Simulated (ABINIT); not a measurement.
Sr3BiN (Pm-3m), treated twice.

```
Sr Bi N
1.0
     5.23494    0.00000    0.00000
     0.00000    5.23494    0.00000
     0.00000    0.00000    5.23494
Sr Bi N
3 1 1
Direct
  0.50000 0.50000 0.00000
  0.00000 0.50000 0.50000
  0.50000 0.00000 0.50000
  0.00000 0.00000 0.00000
  0.50000 0.50000 0.50000
```

The cell and positions are those that the Materials Project relaxed with its own functionals (PBE, PBE+U or r2SCAN), kept fixed. Spin-orbit coupling is left out unless a run names it.

The first (ABINIT, G0W0 on LDA, norm-conserving files, 2×2×2 mesh, 161 bands, screening to 130.6 eV, Godby-Needs plasmon pole) moved the gap on the mesh from 0.26 eV to 0.43 eV.

**Question.** What gap does the second give (ABINIT, evGW on LDA, norm-conserving files, 2×2×2 mesh, 161 bands, screening to 130.6 eV, Godby-Needs plasmon pole, carried to self-consistency)?

0.53 eV, that is +0.10 eV from the first. Updating W too weakens the screening and widens the gap further.

The 2×2×2 mesh is coarse for this cell, which bears on the long-range parts of exchange and screening.

Where an edge is built on 6p states of lead, bismuth or thallium, scalar-relativistic gaps usually stand too wide, by a few tenths to over one eV.

Measured cost of this study's runs, whether or not they are used above (ABINIT, LDA, Sr3BiN, 5 atoms, cutoff 36 Ha), all on 4 MPI ranks of Arm Neoverse V1, shared host:

| run | k-mesh | bands | screening cutoff | frequencies | runs | wall time |
| --- | --- | --- | --- | --- | --- | --- |
| SCF | 4×4×4 | – | – | – | 1 | 61 s |
| states at fixed density | 2×2×2 | 177 | – | – | 1 | 82 s |
| screening | 2×2×2 | 161 | 4.8 Ha | plasmon pole | 1 | 55 s |
| G0W0 self-energy | 2×2×2 | 161 | 4.8 Ha | plasmon pole | 1 | 13 s |
| screening, one cycle | 2×2×2 | 161 | 4.8 Ha | plasmon pole | 4 | 26 to 34 s each |
| evGW self-energy, one cycle | 2×2×2 | 161 | 4.8 Ha | plasmon pole | 2 | 2.4 min each |

Each time is that of one step. Some steps read the files of earlier runs, which need not all be listed here.

[Paths, hosts, dates, memory and timing lines, banners, echoed tables and standing remarks are left out of the program output.]

[Logs are printed without paths, hosts, clocks, repeated set-up lines and the standing remarks that a program may print on its own settings, such as how far it seeks lower states.]

[Runs of the session that timed out or met a known fault of the program may be left out.]

[Hosts, paths, dates, database ids (printed as entryN), source tags and the programs' standing remarks are cut or masked in the printed files.]

[G0W0 gaps are taken among the corrected bands and points alone; a level outside them can change the order at an edge.]

[Where the unnamed code stands beside ABINIT at settings called matched, ABINIT's density can come from a denser mesh and the files from another edition; pairs whose starting gaps differed by over 0.03 eV were left out, so agreement reads better than it is.]
